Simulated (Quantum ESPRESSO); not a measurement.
# Angle-resolved view of monolayer Al2ZnS4, part 5 of 9

Aim: the bands that angle-resolved photoemission would see on monolayer Al2ZnS4, and the vacuum level.

Quantum ESPRESSO 7.5; DFT, PBEsol, plane waves, ultrasoft GBRV pseudopotentials, scalar-relativistic.

So far. Step 2 (The crystal that the slab is cut from): At this level the gap is 0.37 eV on the k-mesh of the self-consistent run, which can miss the band edges.

**6. Projected DOS and spectra (continued)**

The intensity has structure finer than the step of the table below, so its rows give means over 1 eV, whole bins alone (the curve runs from -17.9 to 1.38 eV). Peaks (eV: height): S K-beta -4.5: 100.0, -1.0: 61.5; S K-beta, E along x -4.6: 98.0; S K-beta, E along y -4.6: 98.0; S K-beta, E along z -4.3: 105, -0.9: 111; S L2,3 -14.9: 99.9, -11.9: 68.0.

Shapes are the site's partial DOS without matrix elements, which overweights lines from ligand s bands. The intensity by emission energy less the core level's binding energy, zero at the Fermi level; means over each step; 7 of 11 lines; values in % of the unpolarised maximum:

| emission energy less the core level's binding energy (eV) | S K-beta | S K-beta, E along x | S K-beta, E along y | S K-beta, E along z | S L2,3 | Al K-beta | Al K-beta, E along x |
| --- | --- | --- | --- | --- | --- | --- | --- |
| -17 | 0.673 | 0.624 | 0.624 | 0.771 | 8.35 | 8.14 | 9.24 |
| -16 | 1.10 | 0.941 | 0.941 | 1.43 | 42.6 | 30.1 | 35.4 |
| -15 | 1.53 | 1.33 | 1.33 | 1.95 | 94.1 | 63.9 | 71.9 |
| -14 | 1.63 | 1.46 | 1.46 | 1.97 | 95.8 | 58.0 | 53.3 |
| -13 | 1.74 | 1.60 | 1.60 | 2.02 | 62.8 | 27.5 | 23.8 |
| -12 | 2.14 | 2.05 | 2.05 | 2.30 | 60.9 | 7.82 | 7.33 |
| -11 | 2.96 | 3.03 | 3.03 | 2.81 | 20.6 | 4.54 | 4.44 |
| -10 | 5.72 | 6.12 | 6.12 | 4.90 | 3.71 | 5.16 | 5.25 |
| -9 | 17.8 | 19.6 | 19.6 | 14.4 | 3.24 | 13.2 | 14.1 |
| -8 | 37.7 | 38.8 | 38.8 | 35.4 | 7.30 | 29.4 | 28.6 |
| -7 | 55.5 | 58.7 | 58.7 | 48.9 | 6.55 | 62.3 | 60.8 |
| -6 | 81.8 | 85.5 | 85.5 | 74.5 | 9.44 | 98.1 | 99.5 |
| -5 | 96.1 | 95.6 | 95.6 | 97.1 | 8.53 | 92.4 | 92.7 |
| -4 | 97.6 | 95.4 | 95.4 | 102 | 7.11 | 60.4 | 54.2 |
| -3 | 87.1 | 92.3 | 92.3 | 76.6 | 4.25 | 28.8 | 28.1 |
| -2 | 54.0 | 55.4 | 55.4 | 51.2 | 2.34 | 9.89 | 10.5 |
| -1 | 57.0 | 36.9 | 36.9 | 97.2 | 4.18 | 7.30 | 8.29 |
| 0 | 25.0 | 17.1 | 17.1 | 40.5 | 1.53 | 7.02 | 7.33 |

The spectra weight each projected shell by its atomic cross section (Dirac–Hartree–Slater) and angular factor, for linear light with the analyser at 0° from the polarisation. Broadening, on top of any smearing of the DOS itself: a Gaussian of 0.45 eV and a Lorentzian of 0.1 eV plus 0.03 times the binding energy (full widths), Fermi edge at 20 K. Each atom is damped by exp[−depth/(λ cos θ)], θ = 30° from the normal, λ from the universal curve. Curves are cut 10 eV under the photon energy, above any shell that the free atom's threshold puts out of reach, or at the lower edge of the window: 11.2 eV at 21.2 eV, 17.9 eV at 100 eV, 17.9 eV at 150 eV, 17.9 eV at 1486.7 eV and 17.9 eV at 9251.7 eV. Dipole terms alone, which is rough above 3 keV; no background, satellites or final-state effects.

How the area divides among the shells (%):

| shell | 21.2 eV | 100 eV | 150 eV | 1486.7 eV | 9251.7 eV |
| --- | --- | --- | --- | --- | --- |
| S 3s | 0.0 | 17.1 | 14.1 | 38.1 | 77.8 |
| S 3p | 94.4 | 44.7 | 37.4 | 20.2 | 5.0 |
| Al 3s | 1.1 | 2.4 | 1.8 | 3.7 | 5.7 |
| Al 3p | 0.2 | 3.1 | 2.1 | 0.6 | 0.1 |
| Zn 4s | 0.0 | 0.2 | 0.2 | 1.5 | 6.6 |
| Zn 3d | 4.0 | 32.6 | 44.5 | 35.4 | 4.2 |

Cross sections used, in Mb an electron:

| shell | 21.2 eV | 100 eV | 150 eV | 1486.7 eV | 9251.7 eV |
| --- | --- | --- | --- | --- | --- |
| S 3s | - | 0.12 | 0.067 | 9.8e-4 | 1.0e-5 |
| S 3p | 1.1 | 0.13 | 0.071 | 2.5e-4 | 5.0e-7 |
| Al 3s | 0.15 | 0.053 | 0.028 | 3.5e-4 | 2.9e-6 |
| Al 3p | 0.070 | 0.040 | 0.018 | 4.0e-5 | 5.9e-8 |
| Zn 4s | 0.018 | 0.026 | 0.016 | 4.0e-4 | 7.9e-6 |
| Zn 3d | 0.39 | 0.78 | 0.51 | 0.0011 | 8.4e-7 |

The DOS rests on a finite mesh, so a small value at the Fermi level is uncertain. At the Fermi level the DOS is 0.91 states/eV a cell, and on the broadened curves S 3p holds 40 % of the total there.

**7. Bands by layer**

The bands are solved at chosen points on the fixed potential, and their plane-wave coefficients give each state's share by layer.

bands.in

```
&control
  calculation = 'bands'
  prefix = 'pes'
  outdir = './tmp'
  pseudo_dir = './pp'
  verbosity = 'high'
  tefield = .true.
  dipfield = .true.
/
&system
  ibrav = 0
  nat = 7
  ntyp = 3
  ecutwfc = 40.0
  ecutrho = 200.0
  occupations = 'smearing'
  nbnd = 34
  smearing = 'fd'
  degauss = 0.00147
  edir = 3
  emaxpos = 0.98
  eopreg = 0.04
  eamp = 0.0
/
&electrons
  conv_thr = 4.2e-08
  mixing_beta = 0.3
  electron_maxstep = 120
  mixing_mode = 'local-TF'
  diago_full_acc = .true.
/
ATOMIC_SPECIES
S 32.0600 s_pbesol_v1.4.uspp.F.UPF
Al 26.9815 al_pbesol_v1.uspp.F.UPF
Zn 65.3800 zn_pbesol_v1.uspp.F.UPF
CELL_PARAMETERS angstrom
 3.684873630 0.000000000 0.000000000
 -1.842436820 3.191192690 0.000000000
 0.000000000 0.000000000 23.997146260
ATOMIC_POSITIONS crystal
S 0.000000280 -0.000000250 0.684788400
Al 0.666666960 0.333333090 0.646914420
S 0.666666860 0.333333140 0.555339270
Al 0.333333300 0.666666440 0.496899590
S -0.000000020 -0.000000180 0.451531330
Zn -0.000000390 0.000000580 0.344365590
S 0.666666330 0.333333840 0.318915390
K_POINTS crystal
48
 0.33333333 0.33333333 0.00000000 1
 0.31666667 0.31666667 0.00000000 1
 0.30000000 0.30000000 0.00000000 1
 0.28333333 0.28333333 0.00000000 1
 0.26666667 0.26666667 0.00000000 1
 0.25000000 0.25000000 0.00000000 1
 ! [... 40 more points ...]
 0.36666667 0.26666667 0.00000000 1
 0.35000000 0.30000000 0.00000000 1
```

The run is started by

```sh
> OMP_NUM_THREADS=1 mpirun -n 4 pw.x -nk 4 -in bands.in > bands.out
```

What it wrote:

```text
[banner, memory and clock lines left out]
Program PWSCF v.7.5 starts

          URL

     Presently no symmetry can be used with electric field

     Atomic positions and unit cell read from directory:
     ./tmp/pes.save/

     G-vector sticks info

     bravais-lattice index     =            0
     lattice parameter (alat)  =       6.9634  a.u.
     unit-cell volume          =    1904.2845 (a.u.)^3
     number of atoms/cell      =            7
     number of atomic types    =            3
     number of electrons       =        50.00
     number of Kohn-Sham states=           34
     kinetic-energy cutoff     =      40.0000  Ry
     charge density cutoff     =     200.0000  Ry
     Exchange-correlation= SLA  PW   PSX  PSC
                           (   1   4  10   8   0   0   0)

     celldm(1)=   6.963402  celldm(2)=   0.000000  celldm(3)=   0.000000
     celldm(4)=   0.000000  celldm(5)=   0.000000  celldm(6)=   0.000000

     crystal axes: (cart. coord. in units of alat)
               a(1) = (   1.000000   0.000000   0.000000 )
               a(2) = (  -0.500000   0.866025   0.000000 )
               a(3) = (   0.000000   0.000000   6.512339 )

     reciprocal axes: (cart. coord. in units 2 pi/alat)
               b(1) = (  1.000000  0.577351 -0.000000 )
               b(2) = (  0.000000  1.154701  0.000000 )
               b(3) = (  0.000000 -0.000000  0.153555 )

     PseudoPot. # 1 for S  read from file:
     ./pp/s_pbesol_v1.4.uspp.F.UPF
     Pseudo is Ultrasoft + core correction, Zval =  6.0
     Generated by new atomic code, or converted to UPF format
     Using radial grid of  907 points,  6 beta functions with:
                l(1) =   0
                l(2) =   0
                l(3) =   1
                l(4) =   1
                l(5) =   2
                l(6) =   2
     Q(r) pseudized with  8 coefficients,  rinner =    1.300   1.300   1.300
                                                       1.300   1.300

     PseudoPot. # 2 for Al read from file:
     ./pp/al_pbesol_v1.uspp.F.UPF
     Pseudo is Ultrasoft + core correction, Zval =  3.0
     Generated by new atomic code, or converted to UPF format
     Using radial grid of  893 points,  3 beta functions with:
                l(1) =   0
                l(2) =   1
                l(3) =   2
     Q(r) pseudized with  8 coefficients,  rinner =    0.900   0.900   0.900
                                                       0.900   0.900

     PseudoPot. # 3 for Zn read from file:
     ./pp/zn_pbesol_v1.uspp.F.UPF
     Pseudo is Ultrasoft, Zval = 20.0
     Generated by new atomic code, or converted to UPF format
     Using radial grid of  943 points,  6 beta functions with:
                l(1) =   0
                l(2) =   0
                l(3) =   1
                l(4) =   1
                l(5) =   2
                l(6) =   2
     Q(r) pseudized with  8 coefficients,  rinner =    1.100   1.100   1.100
                                                       1.100   1.100

     atomic species   valence    mass     pseudopotential
     S                 6.00    32.06000     S ( 1.00)
     Al                3.00    26.98150     Al( 1.00)
     Zn               20.00    65.38000     Zn( 1.00)

     No symmetry found

                                    s                        frac. trans.

      isym =  1     identity

 cryst.   s( 1) = (     1          0          0      )
                  (     0          1          0      )
                  (     0          0          1      )

 cart.    s( 1) = (  1.0000000 -0.0000000  0.0000000 )
                  (  0.0000000  1.0000000  0.0000000 )
                  (  0.0000000  0.0000000  1.0000000 )

   Cartesian axes

     site n.     atom                  positions (alat units)
         1        S      tau(   1) = (   0.0000004  -0.0000002   4.4595742  )
         2        Al     tau(   2) = (   0.5000004   0.2886748   4.2129260  )
         3        S      tau(   3) = (   0.5000003   0.2886748   3.6165576  )
         4        Al     tau(   4) = (   0.0000001   0.5773498   3.2359786  )
         5        S      tau(   5) = (   0.0000001  -0.0000002   2.9405251  )
         6        Zn     tau(   6) = (  -0.0000007   0.0000005   2.2426255  )
         7        S      tau(   7) = (   0.4999994   0.2886754   2.0768851  )

   Crystallographic axes

     site n.     atom                  positions (cryst. coord.)
         1        S      tau(   1) = (  0.0000003 -0.0000002  0.6847884  )
         2        Al     tau(   2) = (  0.6666670  0.3333331  0.6469144  )
         3        S      tau(   3) = (  0.6666669  0.3333331  0.5553393  )
         4        Al     tau(   4) = (  0.3333333  0.6666664  0.4968996  )
         5        S      tau(   5) = ( -0.0000000 -0.0000002  0.4515313  )
         6        Zn     tau(   6) = ( -0.0000004  0.0000006  0.3443656  )
         7        S      tau(   7) = (  0.6666663  0.3333338  0.3189154  )

     number of k points=    48  Fermi-Dirac smearing, width (Ry)=  0.0015
                       cart. coord. in units 2pi/alat
        k(    1) = (   0.3333333   0.5773505   0.0000000), wk =   0.0416667
        k(    2) = (   0.3166667   0.5484830   0.0000000), wk =   0.0416667
        k(    3) = (   0.3000000   0.5196155   0.0000000), wk =   0.0416667
        k(    4) = (   0.2833333   0.4907480   0.0000000), wk =   0.0416667
        k(    5) = (   0.2666667   0.4618804   0.0000000), wk =   0.0416667
        k(    6) = (   0.2500000   0.4330129   0.0000000), wk =   0.0416667
        k(    7) = (   0.2333333   0.4041454   0.0000000), wk =   0.0416667
        k(    8) = (   0.2166667   0.3752779   0.0000000), wk =   0.0416667
        k(    9) = (   0.2000000   0.3464103   0.0000000), wk =   0.0416667
        k(   10) = (   0.1833333   0.3175428   0.0000000), wk =   0.0416667
        k(   11) = (   0.1666667   0.2886753   0.0000000), wk =   0.0416667
        k(   12) = (   0.1500000   0.2598077   0.0000000), wk =   0.0416667
        k(   13) = (   0.1333333   0.2309402   0.0000000), wk =   0.0416667
        k(   14) = (   0.1166667   0.2020727   0.0000000), wk =   0.0416667
        k(   15) = (   0.1000000   0.1732052   0.0000000), wk =   0.0416667
        k(   16) = (   0.0833333   0.1443376   0.0000000), wk =   0.0416667
[...]
cryst. coord.
[...]
k(   41) = (   0.4666667   0.0666667   0.0000000), wk =   0.0416667
        k(   42) = (   0.4500000   0.1000000   0.0000000), wk =   0.0416667
        k(   43) = (   0.4333333   0.1333333   0.0000000), wk =   0.0416667
        k(   44) = (   0.4166667   0.1666667   0.0000000), wk =   0.0416667
        k(   45) = (   0.4000000   0.2000000   0.0000000), wk =   0.0416667
        k(   46) = (   0.3833333   0.2333333   0.0000000), wk =   0.0416667
        k(   47) = (   0.3666667   0.2666667   0.0000000), wk =   0.0416667
        k(   48) = (   0.3500000   0.3000000   0.0000000), wk =   0.0416667

     Dense  grid:    91057 G-vectors     FFT dimensions: (  32,  32, 216)

     Smooth grid:    64893 G-vectors     FFT dimensions: (  30,  30, 192)

     Dynamical RAM for                 wfc:       4.22 MB

     Dynamical RAM for     wfc (w. buffer):       4.22 MB

     Dynamical RAM for           str. fact:       4.17 MB

     Dynamical RAM for           local pot:       0.00 MB

     Dynamical RAM for          nlocal pot:      13.41 MB

     Dynamical RAM for                qrad:       3.41 MB

     Dynamical RAM for          rho,v,vnew:       9.23 MB

     Dynamical RAM for           G-vectors:       5.71 MB

     Dynamical RAM for          h,s,v(r/c):       0.21 MB

     Dynamical RAM for          <psi|beta>:       0.06 MB

     Dynamical RAM for                 psi:       8.44 MB

     Dynamical RAM for                hpsi:       8.44 MB

     Dynamical RAM for                spsi:       8.44 MB

     Dynamical RAM for      wfcinit/wfcrot:       8.47 MB

     Dynamical RAM for           addusdens:      67.04 MB

     The potential is recalculated from file :
     ./tmp/pes.save/charge-density

     negative rho (up, down):  4.303E-04 0.000E+00

     Adding external electric field

     Computed dipole along edir(3) :
        Elec. dipole         -0.7861 Ry au,         -1.9981 Debye
        Ion. dipole          -0.7834 Ry au,         -1.9912 Debye
        Dipole                0.4118 Ry au,          1.0466 Debye
        Dipole field          0.0027 Ry au,

        Potential amp.       -0.2366 Ry
        Total length         43.5341 bohr

     Starting wfcs are   37 randomized atomic wfcs

     Band Structure Calculation
     Davidson diagonalization with overlap

     Computing kpt #:     1  of    12 on this pool

     Computing kpt #:     2  of    12 on this pool

     Computing kpt #:     3  of    12 on this pool

     Computing kpt #:     4  of    12 on this pool

     Computing kpt #:     5  of    12 on this pool

     Computing kpt #:     6  of    12 on this pool

     Computing kpt #:     7  of    12 on this pool

     Computing kpt #:     8  of    12 on this pool

     Computing kpt #:     9  of    12 on this pool

     Computing kpt #:    10  of    12 on this pool

     Computing kpt #:    11  of    12 on this pool

     Computing kpt #:    12  of    12 on this pool

     ethr =  8.40E-11,  avg # of iterations = 68.2

     End of band structure calculation

          k = 0.3333 0.5774 0.0000 (  8163 PWs)   bands (ev):

  -123.7442 -78.0934 -78.0577 -78.0576 -13.9017 -13.2135 -12.4814 -10.6789
    -7.4793  -6.7906  -6.1755  -5.5919  -5.3993  -5.3538  -5.1260  -5.0887
    -5.0195  -4.5615  -3.9944  -3.9903  -3.3490  -3.0565  -2.1945  -1.6170
     0.2933   1.7456   3.1536   4.1323   4.2757   5.0936   5.6162   5.9051
     6.3456   6.5500

          k = 0.3167 0.5485 0.0000 (  8151 PWs)   bands (ev):

  -123.7442 -78.0934 -78.0577 -78.0576 -13.9086 -13.2202 -12.4831 -10.6832
    -7.4866  -6.7853  -6.1433  -5.5884  -5.3980  -5.3531  -5.1299  -5.0969
    -5.0116  -4.5732  -3.9903  -3.9614  -3.3701  -3.0295  -2.1616  -1.6214
     0.2904   1.7548   3.1435   4.0948   4.2663   5.0186   5.6306   5.8850
     6.2915   6.5712

          k = 0.3000 0.5196 0.0000 (  8155 PWs)   bands (ev):

  -123.7442 -78.0934 -78.0577 -78.0576 -13.9306 -13.2419 -12.4878 -10.6967
    -7.4980  -6.7635  -6.0551  -5.5877  -5.3905  -5.3522  -5.1401  -5.1142
    -4.9933  -4.6030  -3.9564  -3.9050  -3.4054  -2.9641  -2.0718  -1.6343
     0.2816   1.7848   3.1172   4.0035   4.2369   4.9000   5.5795   5.8290
     6.1966   6.6223

          k = 0.2833 0.4907 0.0000 (  8169 PWs)   bands (ev):

  -123.7442 -78.0934 -78.0577 -78.0576 -13.9693 -13.2804 -12.4950 -10.7207
    -7.4983  -6.7181  -5.9252  -5.5945  -5.3791  -5.3524  -5.1608  -5.1242
    -4.9748  -4.6321  -3.9192  -3.8259  -3.4057  -2.8824  -1.9412  -1.6513
     0.2667   1.8363   3.0829   3.8757   4.1847   4.8045   5.4795   5.7298
     6.1317   6.6513

          k = 0.2667 0.4619 0.0000 (  8155 PWs)   bands (ev):

[...]
6.1182   6.4289

          k = 0.2500 0.4330 0.0000 (  8169 PWs)   bands (ev):

[...]
6.1013   6.1810

          k = 0.2333 0.4041 0.0000 (  8175 PWs)   bands (ev):

[...]
5.8375   6.1780

          k = 0.2167 0.3753 0.0000 (  8179 PWs)   bands (ev):

[...]
5.5588   6.1195

          k = 0.2000 0.3464 0.0000 (  8175 PWs)   bands (ev):

[...]
5.3560   5.9817

          k = 0.1833 0.3175 0.0000 (  8173 PWs)   bands (ev):

[...]
5.3497   5.8305

          k = 0.1667 0.2887 0.0000 (  8147 PWs)   bands (ev):

[...]
5.3748   5.6794

          k = 0.1500 0.2598 0.0000 (  8135 PWs)   bands (ev):

[...]
5.4470   5.5234

          k = 0.1333 0.2309 0.0000 (  8105 PWs)   bands (ev):

[...]
5.3635   5.5071

          k = 0.1167 0.2021 0.0000 (  8099 PWs)   bands (ev):

[...]
k = 0.1000 0.1732 0.0000 (  8091 PWs)   bands (ev):

[...]
k = 0.0833 0.1443 0.0000 (  8083 PWs)   bands (ev):

[...]
k = 0.4667 0.3464 0.0000 (  8143 PWs)   bands (ev):

[...]
5.7881   6.6178

          k = 0.4500 0.3753 0.0000 (  8147 PWs)   bands (ev):

[...]
5.9353   6.6127

          k = 0.4333 0.4041 0.0000 (  8153 PWs)   bands (ev):

[...]
6.0381   6.4749

          k = 0.4167 0.4330 0.0000 (  8159 PWs)   bands (ev):

[...]
6.1357   6.3720

          k = 0.4000 0.4619 0.0000 (  8163 PWs)   bands (ev):

[...]
6.2184   6.3767

          k = 0.3833 0.4907 0.0000 (  8159 PWs)   bands (ev):

[...]
6.0763   6.5523

          k = 0.3667 0.5196 0.0000 (  8151 PWs)   bands (ev):

  -123.7442 -78.0934 -78.0577 -78.0576 -13.9234 -13.2340 -12.4889 -10.6925
    -7.5244  -6.7896  -6.0401  -5.5648  -5.3900  -5.3458  -5.1688  -5.0776
    -5.0046  -4.6012  -4.0075  -3.8704  -3.4211  -2.9711  -2.0591  -1.6265
     0.2822   1.7648   3.1065   3.8702   4.1833   4.8514   5.8049   5.8801
     6.0718   6.6115

          k = 0.3500 0.5485 0.0000 (  8151 PWs)   bands (ev):

  -123.7442 -78.0934 -78.0577 -78.0576 -13.9076 -13.2192 -12.4832 -10.6826
    -7.4902  -6.7887  -6.1412  -5.5844  -5.3985  -5.3524  -5.1362  -5.0888
    -5.0142  -4.5727  -4.0007  -3.9537  -3.3713  -3.0310  -2.1595  -1.6206
     0.2905   1.7523   3.1423   4.0784   4.2578   4.9948   5.6945   5.8773
     6.2671   6.5730

     XML data file, pseudopotentials, collected wavefunctions

                                        0.00s GPU  (     838 calls)
```

It took 55 s on 4 MPI ranks of Intel Xeon Platinum 8488C (Sapphire Rapids), shared host.

A(k,E), total over k along the path and E. Zero: Fermi level.

Ten even steps from '0' (0.1 eV⁻¹) to '9' (7.1 eV⁻¹), each cell a mean:
```
211222342225653245311222322112
233210024442224542112222222232
101233211234553211100000000111
112223433442223420021000012311
000012233002221012100122211000
222110000100000122121000021222
000000000013432000122222221000
000000000233333210001222100000
222221122110001112211111122222
000000223322222332223322100000
000002011000000011000000110000
000120110000000001100000002100
233222012344443222343322222332
210013443334444321001122221012
222233211342223455431000001222
223320013212321211245533333322
444222233233233234200233333444
222223433432223433344455432222
777788887666666677777777898777
778997776555555567777766678877
222112200001110001221011100122
112210011110001111002100000111
```
Columns: k along the path (Å⁻¹) from 0 to 2.69; rows upwards: E (eV) from -7.7 to 3.73.

A(k,E), top over k along the path and E. Zero: Fermi level.

Values in eV⁻¹, 12 rows by 16 columns, each cell a mean:
```
0.85 1.11 0.72 0.74 1.38 1.32 0.66 0.96 1.86 1.60 0.69 0.54 0.58 0.72 0.79 0.87
0.70 1.00 1.62 1.51 0.77 1.36 1.97 1.75 0.86 0.61 0.49 0.15 0.14 0.17 0.82 0.73
0.19 0.44 0.61 0.91 1.32 0.38 0.23 0.23 0.56 0.36 0.26 0.54 0.57 0.74 0.50 0.18
0.45 0.22 0.06 0.04 0.09 0.69 0.79 0.83 0.58 0.77 0.91 0.78 0.57 0.85 0.52 0.47
0.02 0.02 0.02 0.03 0.03 0.05 0.12 0.07 0.03 0.04 0.08 0.32 0.55 0.11 0.03 0.02
0.01 0.01 0.01 0.02 0.04 0.06 0.09 0.07 0.04 0.03 0.02 0.03 0.03 0.02 0.01 0.01
0.07 0.07 0.06 0.05 0.05 0.07 0.07 0.07 0.05 0.06 0.07 0.05 0.05 0.06 0.07 0.07
0.10 0.23 0.25 0.29 0.25 0.28 0.33 0.31 0.30 0.26 0.12 0.10 0.10 0.11 0.15 0.09
0.67 0.52 0.35 0.42 0.52 1.11 1.81 1.49 0.79 0.36 0.52 0.63 0.63 0.66 0.63 0.67
0.41 0.52 0.70 1.13 1.48 1.47 0.69 1.05 1.53 1.43 1.42 1.43 1.48 1.08 0.45 0.40
0.50 1.02 1.46 1.07 0.95 0.28 0.23 0.25 0.57 0.98 0.47 0.38 0.31 0.94 1.10 0.51
0.87 0.45 0.29 0.38 0.35 0.22 0.14 0.17 0.30 0.38 0.31 0.13 0.05 0.07 0.31 0.86
```
Columns: k along the path (Å⁻¹) from 0 to 2.69; rows upwards: E (eV) from -7.7 to 3.73.

A(k,E), middle over k along the path and E. Zero: Fermi level.

Ten even steps from '0' (0.02 eV⁻¹) to '9' (3.17 eV⁻¹), each cell a mean:
```
110112332236774233211233221111
333100014210001231112222222133
001221111331113211100000000110
011112333455445420011000002210
000011121013431023200111111000
111100000000000000232100121111
000000000000000000001233210000
000000000000000000000000000000
000000000000000000000000000000
000000001111111110000000000000
000000000000000000000000000000
000000000000100000000000000000
222221024689997444455554433222
000125786569999631001223342000
333455321563225688631000002333
223420015400000321467644333222
444212353000000023100133332344
011233422111111122222222231000
344433431000000012322221124443
665543210000000001233333334666
111123100000000000121011100011
233320011110001111013310001222
```
Columns: k along the path (Å⁻¹) from 0 to 2.69; rows upwards: E (eV) from -7.7 to 3.73.

(Continued in part 6 of 9.)

[Logs are printed without paths, hosts, clocks, repeated set-up lines and the standing remarks that a program may print on its own settings, such as how far it seeks lower states.]

[Hosts, paths, dates, database ids (printed as entryN), source tags and the programs' standing remarks are cut or masked in the printed files.]

[Maps of the electrostatic potential energy from the unnamed code leave out the sawtooth potential of an applied field or a dipole correction, so their vacuum need not be flat; work functions include it.]
